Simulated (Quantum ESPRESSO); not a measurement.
## MgO (Periclase): electronic free energy of the static lattice less the lowest against volume, fitted and tested on a withheld row

The database entry behind the starting cell differs from later determinations by our own check (about 0.1 % long), so it need not match the best structure at ambient conditions.

System: MgO (Periclase), 1 Mg and 1 O in the cell, space group Fm-3m. From the study “MgO (Periclase): a worked LO-TO splitting”.

Method: DFT LDA, scalar-relativistic, plane waves, GBRV ultrasoft pseudopotentials (Quantum ESPRESSO 7.5). Settings shared by all rows: cutoff 55 Ry, 12×12×12 k-mesh, fixed occupations, SCF threshold 1.00e-12 Ry.

Each row is one run; the cell is scaled evenly and the fractional positions agree within 0.0002.

Results; the value marked ? is withheld (times on 4 MPI ranks of Arm Neoverse V2, shared host):

```
volume (Å³/atom)  electronic free energy of the static lattice less the lowest (meV/atom)   time
          8.4767                                                                    19.83  2.9 s
          8.7472                                                                     4.82  2.9 s
          9.0178                                                                     0.00  3.8 s
          9.2883                                                                        ?  3.8 s
          9.5588                                                                    15.41  3.9 s
```

Q: Choose a law, fit it, and give the withheld electronic free energy of the static lattice less the lowest (volume = 9.2883 Å³/atom).

**Law.** Energy against volume follows the Birch–Murnaghan form, which is a polynomial in the Eulerian strain: second order (which fixes B′ at 4), a parabola in t = (V/9.0178)^(−2/3) − 1. In symbols, E = c0 + c1 t + c2 t², with electronic free energy of the static lattice less the lowest in meV/atom.

**Fit.** Least squares on 4 rows gives c0 = -0.0023744, c1 = 11.2214 and c2 = 10914.2.

```
volume (Å³/atom)          t  computed     fit  computed − fit
          8.4767   0.042116     19.83  19.829           0.001
          8.7472   0.020519      4.82   4.823          -0.003
          9.0178          0      0.00  -0.002           0.002
          9.5588  -0.038097     15.41  15.410           0.000
```

The slope vanishes at t = -5.14e-4, so the minimum lies at V = 9.0178 × (1 + t)^(−3/2) = 9.025 Å³/atom. There B = V d²E/dV² = (4/9)(1 + t)² (d²E/dt²) / V = 172 GPa.

**Prediction.** At volume = 9.2883 Å³/atom, t = -0.019511, so the law predicts 3.933 meV/atom. The computed value is 3.96 meV/atom, 0.027 above the prediction. The row lies between fitted rows, so this is an interpolation.

[Host names and launcher messages were left out of these logs when they were recorded.]

[Logs are printed without paths, hosts, clocks, repeated set-up lines and the standing remarks that a program may print on its own settings, such as how far it seeks lower states.]

[Hosts, paths, dates, database ids (printed as entryN), source tags and the programs' standing remarks are cut or masked in the printed files.]
